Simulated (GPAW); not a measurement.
## LiTaO3 (R3c): dielectric function

What do local fields and a kernel do to the response of LiTaO3 (R3c)?

Program: GPAW 26.7.0. Level of theory: LDA and many-body steps on it, plane waves. Results are calculated unless marked as measured.

Most raw output is cut from this account.

**1. The starting structure**

It takes space group R3c (No. 161, trigonal). Conventional cell: a = 5.154 Å, b = 5.154 Å, c = 13.783 Å, α = 90.00°, β = 90.00°, γ = 120.00°. Nearest to Li lie 6 O at 2.04 to 2.31 Å. Nearest to Ta lie 6 O at 1.91 to 2.07 Å. O has 2 Ta at 1.91 to 2.07 Å and 2 Li at 2.04 to 2.31 Å nearest. Farther neighbours and most contacts between anions are not listed.

Structure file:

```
Li Ta O
1.0
     2.57700    1.48783    4.59433
    -2.57700    1.48783    4.59433
     0.00000   -2.97566    4.59433
Li Ta O
2 2 6
Direct
  0.28080 0.28080 0.28080
  0.78080 0.78080 0.78080
  0.00090 0.00090 0.00090
  0.50090 0.50090 0.50090
  0.11927 0.36370 0.72643
  0.72643 0.11927 0.36370
  0.36370 0.72643 0.11927
  0.22643 0.86370 0.61927
  0.86370 0.61927 0.22643
  0.61927 0.22643 0.86370
```

The cell and positions come from the Crystallography Open Database and are kept as given unless a step says otherwise. Spin-orbit coupling is left out unless a step names it.

**2. Empty states on the mesh, 6×6×6 mesh, 140 bands**

This step: GPAW 26.7.0; DFT, LDA, plane waves, PAW.

The sums over transitions need many empty states on a uniform mesh; this step solves for them.

Input file run.py:

```python
import json
import numpy as np
from gpaw.mpi import world
from gpaw import GPAW

calc = GPAW('gs.gpw').fixed_density(kpts={'size': (6, 6, 6), 'gamma': True},
    nbands=163,
    convergence={'bands': 140},
    txt='nscf.txt')
calc.write('full.gpw', mode='all')
res = {}
kpts = calc.get_ibz_k_points()
res['kpts'] = kpts
res['eigenvalues'] = [calc.get_eigenvalues(kpt=k) for k in range(len(kpts))]
res['n_electrons'] = calc.get_number_of_electrons()

if world.rank == 0:
    with open('result.json', 'w') as f:
        json.dump(res, f, default=lambda x: x.tolist())
```

The run is started by

```sh
> mpirun -n 4 gpaw python run.py
```

Run time: 2.2 min. Hardware: 4 MPI ranks of Arm Neoverse V2, shared host; peak memory 1.5 GiB; 8.8 min of CPU time.

Numbers from this step:

| Property | Result |
| --- | --- |
| gap | 3.749 eV |
| k of the valence top | 0.1667, 0.1667, 0.1667 |
| k of the conduction bottom | 0, 0, 0 |
| least direct gap | 3.771 eV |
| k points computed | 40 |
| lowest point of the top converged band, above the valence top | 52.8205 eV |

On this mesh the gap is 3.749 eV.

**3. RPA response**

The response function is computed on a frequency grid, with local fields up to the given cutoff.

This step: linear response, RPA, on LDA, plane waves, PAW.

Input file run.py:

```python
import json
import numpy as np
from gpaw.mpi import world
from gpaw.response.df import DielectricFunction

df = DielectricFunction('full.gpw',
    ecut=50,
    nbands=140,
    eta=0.2,
    frequencies={'type': 'nonlinear', 'domega0': 0.05, 'omega2': 10.0},
    intraband=False,
    txt='df.txt')
res = {'optical': {}, 'eels': []}
for d in 'xz':
    y0, y = df.get_dielectric_function(direction=d, xc='RPA', filename=None)
    res['optical'][d] = [y0.real, y0.imag, y.real, y.imag]
res['w'] = df.get_frequencies()
for q_c in [[0.1666666667, 0, 0], [0.5, 0, 0], [0.8333333333, 0, 0], [1.1666666667, 0, 0]]:
    res['eels'].append(df.get_eels_spectrum(q_c=q_c, xc='RPA', filename=None))

if world.rank == 0:
    with open('result.json', 'w') as f:
        json.dump(res, f, default=lambda x: x.tolist())
```

The run is started by

```sh
> mpirun -n 4 gpaw python run.py
```

It took 3.3 min on 4 MPI ranks; peak memory 1.9 GiB.

This step gave:

```
ε at zero frequency           : 4.591
the same without local fields : 4.881
```

The static value is 4.59.

The ε₂ has structure finer than the step of the table below, so its rows give means over 2 eV, whole bins alone (the curve runs from 0 to 39.8 eV). Peaks (eV: height): xx, no local fields 5.2: 6.59, 9.2: 3.82, 39.0: 1.33; xx, local fields 5.6: 5.56, 9.2: 3.73; zz, no local fields 5.0: 6.50, 9.2: 4.08, 38.0: 1.32; zz, local fields 5.0: 5.70, 9.2: 4.03.

RPA, broadening 0.2 eV. ε₂ against photon energy; means over each step:

| photon energy (eV) | xx, no local fields | xx, local fields | zz, no local fields | zz, local fields |
| --- | --- | --- | --- | --- |
| 2 | 0.109 | 0.0918 | 0.111 | 0.0999 |
| 4 | 2.51 | 1.98 | 2.76 | 2.34 |
| 6 | 5.39 | 4.76 | 4.92 | 4.97 |
| 8 | 2.47 | 2.70 | 2.38 | 2.57 |
| 10 | 3.53 | 3.55 | 3.51 | 3.54 |
| 12 | 2.67 | 2.50 | 2.56 | 2.44 |
| 14 | 1.99 | 1.69 | 1.89 | 1.56 |
| 16 | 1.55 | 1.29 | 1.49 | 1.22 |
| 18 | 1.48 | 1.28 | 1.55 | 1.34 |
| 20 | 1.31 | 1.03 | 1.35 | 1.10 |
| 22 | 0.928 | 0.937 | 0.917 | 0.927 |
| 24 | 0.611 | 0.641 | 0.521 | 0.517 |
| 26 | 0.510 | 0.507 | 0.498 | 0.454 |
| 28 | 0.460 | 0.419 | 0.512 | 0.445 |
| 30 | 0.436 | 0.374 | 0.452 | 0.399 |
| 32 | 0.376 | 0.327 | 0.387 | 0.328 |
| 34 | 0.328 | 0.268 | 0.316 | 0.249 |
| 36 | 0.329 | 0.260 | 0.352 | 0.239 |
| 38 | 1.07 | 0.333 | 1.13 | 0.362 |

The loss function has structure finer than the step of the table below, so its rows give means over 2 eV, whole bins alone (the curve runs from 0 to 39.8 eV). Peaks (eV: height): xx 24.0: 1.12; zz 14.8: 0.752, 22.6: 1.34.

Optical limit, local fields. Loss function against energy loss; means over each step:

| energy loss (eV) | xx | zz |
| --- | --- | --- |
| 2 | 0.00359 | 0.00369 |
| 4 | 0.0328 | 0.0345 |
| 6 | 0.162 | 0.167 |
| 8 | 0.220 | 0.229 |
| 10 | 0.241 | 0.246 |
| 12 | 0.401 | 0.424 |
| 14 | 0.574 | 0.634 |
| 16 | 0.637 | 0.615 |
| 18 | 0.675 | 0.616 |
| 20 | 0.787 | 0.771 |
| 22 | 0.926 | 1.03 |
| 24 | 1.08 | 1.15 |
| 26 | 0.941 | 0.797 |
| 28 | 0.780 | 0.691 |
| 30 | 0.625 | 0.646 |
| 32 | 0.537 | 0.542 |
| 34 | 0.388 | 0.367 |
| 36 | 0.308 | 0.261 |
| 38 | 0.315 | 0.317 |

The -Im 1/eps(q) has structure finer than the step of the table below, so its rows give means over 2 eV, whole bins alone (the curve runs from 0 to 39.8 eV). Peaks (eV: height): q = 0.247 1/A 24.0: 1.15; q = 0.740 1/A 23.0: 0.854; q = 1.233 1/A 27.4: 0.638; q = 1.726 1/A 21.8: 0.411, 32.2: 0.450.

RPA, local fields; q along the first reciprocal vector. -Im 1/eps(q) against energy loss; means over each step:

```
energy loss (eV)  q = 0.247 1/A  q = 0.740 1/A  q = 1.233 1/A  q = 1.726 1/A
               2        0.00331        0.00252        0.00185        0.00129
               4         0.0274         0.0168         0.0132        0.00859
               6          0.141         0.0934         0.0661         0.0500
               8          0.223          0.203          0.140         0.0932
              10          0.226          0.192          0.158          0.124
              12          0.361          0.271          0.180          0.134
              14          0.539          0.434          0.283          0.174
              16          0.656          0.578          0.406          0.248
              18          0.693          0.653          0.490          0.318
              20          0.822          0.711          0.502          0.329
              22          0.951          0.804          0.582          0.391
              24           1.10          0.827          0.547          0.336
              26          0.988          0.793          0.561          0.376
              28          0.861          0.791          0.619          0.426
              30          0.689          0.695          0.601          0.427
              32          0.596          0.616          0.585          0.434
              34          0.426          0.490          0.506          0.397
              36          0.329          0.386          0.440          0.370
              38          0.323          0.365          0.435          0.391
```

**4. ALDA response**

This step: linear response, ALDA, on LDA, plane waves, PAW.

run.py, as its differences from that of step 3:

```diff
@@ -14,7 +14,7 @@
 for d in 'xz':
-    y0, y = df.get_dielectric_function(direction=d, xc='RPA', filename=None)
+    y0, y = df.get_dielectric_function(direction=d, xc='ALDA', filename=None)
     res['optical'][d] = [y0.real, y0.imag, y.real, y.imag]
 res['w'] = df.get_frequencies()
-for q_c in [[0.1666666667, 0, 0], [0.5, 0, 0], [0.8333333333, 0, 0], [1.1666666667, 0, 0]]:
-    res['eels'].append(df.get_eels_spectrum(q_c=q_c, xc='RPA', filename=None))
+for q_c in [[0.8333333333, 0, 0]]:
+    res['eels'].append(df.get_eels_spectrum(q_c=q_c, xc='ALDA', filename=None))
```

The run is started by

```sh
> mpirun -n 4 gpaw python run.py
```

Wall time 81 s (4 MPI ranks); peak memory 1.9 GiB.

Numbers from this step:

| Item | Value |
| --- | --- |
| ε at zero frequency | 4.667 |
| the same without local fields | 4.881 |

The static value is 4.67.

ALDA, broadening 0.2 eV. ε₂ against photon energy; read off at these points:

| photon energy (eV) | xx, no local fields | xx, local fields | zz, no local fields | zz, local fields |
| --- | --- | --- | --- | --- |
| 0.0 | 0 | 0 | 0 | 0 |
| 1.0 | 0.0376 | 0.0330 | 0.0377 | 0.0353 |
| 2.0 | 0.0953 | 0.0830 | 0.0961 | 0.0894 |
| 3.0 | 0.243 | 0.208 | 0.248 | 0.226 |
| 4.0 | 1.64 | 1.35 | 1.67 | 1.44 |
| 5.0 | 6.35 | 5.28 | 6.50 | 5.82 |
| 5.2 | 6.59 | 5.57 | 6.11 | 5.67 |
| 5.6 | 6.55 | 5.67 | 5.58 | 5.33 |
| 6.0 | 5.93 | 5.12 | 5.51 | 5.57 |
| 7.0 | 2.91 | 3.24 | 2.36 | 2.86 |
| 8.0 | 2.07 | 2.33 | 2.07 | 2.22 |
| 9.0 | 3.63 | 3.55 | 3.73 | 3.75 |
| 9.2 | 3.82 | 3.77 | 4.08 | 4.08 |
| 10.0 | 3.63 | 3.71 | 3.32 | 3.39 |
| 11.0 | 3.14 | 3.14 | 3.37 | 3.48 |
| 12.0 | 2.62 | 2.48 | 2.35 | 2.26 |
| 13.0 | 2.23 | 2.09 | 2.26 | 2.01 |
| 14.0 | 2.05 | 1.81 | 1.89 | 1.63 |
| 15.0 | 1.65 | 1.45 | 1.45 | 1.23 |
| 16.0 | 1.45 | 1.30 | 1.48 | 1.28 |
| 17.0 | 1.61 | 1.46 | 1.55 | 1.40 |
| 18.0 | 1.45 | 1.34 | 1.69 | 1.56 |
| 19.0 | 1.38 | 1.23 | 1.40 | 1.26 |
| 20.0 | 1.28 | 1.08 | 1.36 | 1.19 |
| 21.0 | 1.29 | 1.14 | 1.38 | 1.18 |
| 22.0 | 0.894 | 0.975 | 0.836 | 0.923 |
| 23.0 | 0.680 | 0.715 | 0.605 | 0.619 |
| 24.0 | 0.592 | 0.622 | 0.495 | 0.500 |
| 25.0 | 0.542 | 0.566 | 0.492 | 0.481 |
| 26.0 | 0.515 | 0.510 | 0.499 | 0.468 |
| 27.0 | 0.506 | 0.484 | 0.523 | 0.480 |
| 28.0 | 0.442 | 0.414 | 0.525 | 0.482 |
| 29.0 | 0.457 | 0.416 | 0.507 | 0.463 |
| 30.0 | 0.435 | 0.388 | 0.455 | 0.425 |
| 31.0 | 0.405 | 0.379 | 0.407 | 0.379 |
| 32.0 | 0.376 | 0.347 | 0.386 | 0.338 |
| 33.0 | 0.348 | 0.315 | 0.347 | 0.302 |
| 34.0 | 0.329 | 0.299 | 0.323 | 0.284 |
| 35.0 | 0.314 | 0.291 | 0.283 | 0.248 |
| 36.0 | 0.308 | 0.290 | 0.332 | 0.277 |
| 37.0 | 0.478 | 0.334 | 0.562 | 0.356 |
| 38.0 | 1.18 | 0.440 | 1.32 | 0.495 |
| 39.0 | 1.33 | 0.504 | 1.27 | 0.537 |

**5. RPA response, local-field cutoff (6×6×6 mesh, 140 bands, screening to 15 eV, broadening 0.2 eV)**

This step: linear response, RPA, on LDA, plane waves, PAW.

run.py, as its differences from that of step 4:

```diff
@@ -6,3 +6,3 @@
 df = DielectricFunction('full.gpw',
-    ecut=50,
+    ecut=15,
     nbands=140,
@@ -14,3 +14,3 @@
 for d in 'xz':
-    y0, y = df.get_dielectric_function(direction=d, xc='ALDA', filename=None)
+    y0, y = df.get_dielectric_function(direction=d, xc='RPA', filename=None)
     res['optical'][d] = [y0.real, y0.imag, y.real, y.imag]
@@ -18,3 +18,3 @@
 for q_c in [[0.8333333333, 0, 0]]:
-    res['eels'].append(df.get_eels_spectrum(q_c=q_c, xc='ALDA', filename=None))
+    res['eels'].append(df.get_eels_spectrum(q_c=q_c, xc='RPA', filename=None))
```

The run is started by

```sh
> mpirun -n 4 gpaw python run.py
```

Run time: 71 s. Hardware: 4 MPI ranks; peak memory 1.6 GiB.

Numbers from this step:

```yaml
eps_at_zero_frequency: 4.760
the_same_without_local_fields: 4.881
```

The static value is 4.76.

RPA, broadening 0.2 eV. Table of ε₂ by photon energy; read off at these points:

```
photon energy (eV)  xx, no local fields  xx, local fields  zz, no local fields  zz, local fields
               0.0                    0                 0                    0                 0
               1.0               0.0376            0.0343               0.0377            0.0373
               2.0               0.0953            0.0866               0.0961            0.0945
               3.0                0.243             0.219                0.248             0.241
               4.0                 1.64              1.45                 1.67              1.58
               5.0                 6.35              5.55                 6.50              6.20
               5.2                 6.59              5.82                 6.11              5.96
               5.6                 6.55              5.86                 5.58              5.58
               6.0                 5.93              5.24                 5.51              5.75
               7.0                 2.91              3.24                 2.36              2.87
               8.0                 2.07              2.29                 2.07              2.25
               9.0                 3.63              3.52                 3.73              3.76
               9.2                 3.82              3.72                 4.08              4.09
              10.0                 3.63              3.66                 3.32              3.40
              11.0                 3.14              3.14                 3.37              3.40
              12.0                 2.62              2.53                 2.35              2.26
              13.0                 2.23              2.15                 2.26              2.05
              14.0                 2.05              1.86                 1.89              1.65
              15.0                 1.65              1.50                 1.45              1.26
              16.0                 1.45              1.35                 1.48              1.34
              17.0                 1.61              1.55                 1.55              1.48
              18.0                 1.45              1.38                 1.69              1.62
              19.0                 1.38              1.24                 1.40              1.31
              20.0                 1.28              1.11                 1.36              1.25
              21.0                 1.29              1.16                 1.38              1.21
              22.0                0.894             0.890                0.836             0.826
              23.0                0.680             0.666                0.605             0.580
              24.0                0.592             0.573                0.495             0.474
              25.0                0.542             0.525                0.492             0.461
              26.0                0.515             0.477                0.499             0.450
              27.0                0.506             0.462                0.523             0.472
              28.0                0.442             0.406                0.525             0.471
              29.0                0.457             0.415                0.507             0.447
              30.0                0.435             0.375                0.455             0.399
              31.0                0.405             0.363                0.407             0.351
              32.0                0.376             0.338                0.386             0.331
              33.0                0.348             0.308                0.347             0.299
              34.0                0.329             0.285                0.323             0.270
              35.0                0.314             0.266                0.283             0.238
              36.0                0.308             0.256                0.332             0.264
              37.0                0.478             0.314                0.562             0.354
              38.0                 1.18             0.492                 1.32             0.567
              39.0                 1.33             0.589                 1.27             0.643
```

**6. RPA response, fewer bands (6×6×6 mesh, 37 bands, screening to 50 eV, broadening 0.2 eV)**

run.py, as its differences from that of step 5:

```diff
@@ -6,4 +6,4 @@
 df = DielectricFunction('full.gpw',
-    ecut=15,
-    nbands=140,
+    ecut=50,
+    nbands=37,
     eta=0.2,
@@ -17,3 +17,3 @@
 res['w'] = df.get_frequencies()
-for q_c in [[0.8333333333, 0, 0]]:
+for q_c in []:
     res['eels'].append(df.get_eels_spectrum(q_c=q_c, xc='RPA', filename=None))
```

The run is started by

```sh
> mpirun -n 4 gpaw python run.py
```

Wall time 5.6 s (4 MPI ranks); peak memory 1.4 GiB.

This step gave:

- ε at zero frequency: 2.913
- the same without local fields: 3.127

**7. RPA response, scissors (6×6×6 mesh, 140 bands, screening to 50 eV, broadening 0.2 eV)**

run.py, as its differences from that of step 6:

```diff
@@ -7,3 +7,3 @@
     ecut=50,
-    nbands=37,
+    nbands=140,
     eta=0.2,
@@ -11,2 +11,3 @@
     intraband=False,
+    eshift=1.5,
     txt='df.txt')
```

The run is started by

```sh
> mpirun -n 4 gpaw python run.py
```

The job ended after 26 s (4 MPI ranks; peak memory 1.8 GiB; 1.7 min of CPU time).

Numbers from this step:

| Property | Result |
| --- | --- |
| ε at zero frequency | 4.015 |
| the same without local fields | 4.239 |

The static value is 4.02.

**8. RPA response, more bands than the file holds (6×6×6 mesh, 420 bands, screening to 30 eV, broadening 0.2 eV)**

run.py, as its differences from that of step 7:

```diff
@@ -6,4 +6,4 @@
 df = DielectricFunction('full.gpw',
-    ecut=50,
-    nbands=140,
+    ecut=30,
+    nbands=420,
     eta=0.2,
@@ -11,3 +11,2 @@
     intraband=False,
-    eshift=1.5,
     txt='df.txt')
```

The run is started by

```sh
> mpirun -n 4 gpaw python run.py
```

The job ended after 12 s (4 MPI ranks; peak memory 0.69 GiB).

The run stopped with an error after 12 s.

The fault put into this input: more bands than the file holds.

**9. The runs together**

Times are wall times on 4 MPI ranks of Arm Neoverse V2, shared host, good to a factor of about two.

| run | ε(0) | without local fields | time |
| --- | --- | --- | --- |
| RPA response | 4.59 | 4.88 | 3.3 min |
| ALDA response | 4.67 | 4.88 | 81 s |
| RPA response, local-field cutoff (6×6×6 mesh, 140 bands, screening to 15 eV, broadening 0.2 eV) | 4.76 | 4.88 | 71 s |
| RPA response, fewer bands (6×6×6 mesh, 37 bands, screening to 50 eV, broadening 0.2 eV) | 2.91 | 3.13 | 5.6 s |
| RPA response, scissors (6×6×6 mesh, 140 bands, screening to 50 eV, broadening 0.2 eV) | 4.02 | 4.24 | 26 s |

**10. Results**

* RPA response: ε(0) 4.59
* ALDA response: ε(0) 4.67
* RPA response, local-field cutoff (6×6×6 mesh, 140 bands, screening to 15 eV, broadening 0.2 eV): ε(0) 4.76
* RPA response, fewer bands (6×6×6 mesh, 37 bands, screening to 50 eV, broadening 0.2 eV): ε(0) 2.91
* RPA response, scissors (6×6×6 mesh, 140 bands, screening to 50 eV, broadening 0.2 eV): ε(0) 4.02

In words: In the optical limit the electronic ε(0) is 4.59, against 4.88 without local fields. ALDA response: ε(0) = 4.67. RPA response, local-field cutoff (6×6×6 mesh, 140 bands, screening to 15 eV, broadening 0.2 eV): ε(0) = 4.76. RPA response, fewer bands (6×6×6 mesh, 37 bands, screening to 50 eV, broadening 0.2 eV): ε(0) = 2.91. RPA response, scissors (6×6×6 mesh, 140 bands, screening to 50 eV, broadening 0.2 eV): ε(0) = 4.02. ε(0) converges slowly with a Γ-centred mesh, and this one is not shown settled. Unless a shift is named, the levels are those of the density functional, and only a kernel with a long-range part can bind an exciton.

[Paths, hosts, dates, memory and timing lines, banners, echoed tables and standing remarks are left out of the program output.]

[Logs are printed without paths, hosts, clocks, repeated set-up lines and the standing remarks that a program may print on its own settings, such as how far it seeks lower states.]

[Runs of the session that timed out or met a known fault of the program may be left out.]

[Hosts, paths, dates, database ids (printed as entryN), source tags and the programs' standing remarks are cut or masked in the printed files.]
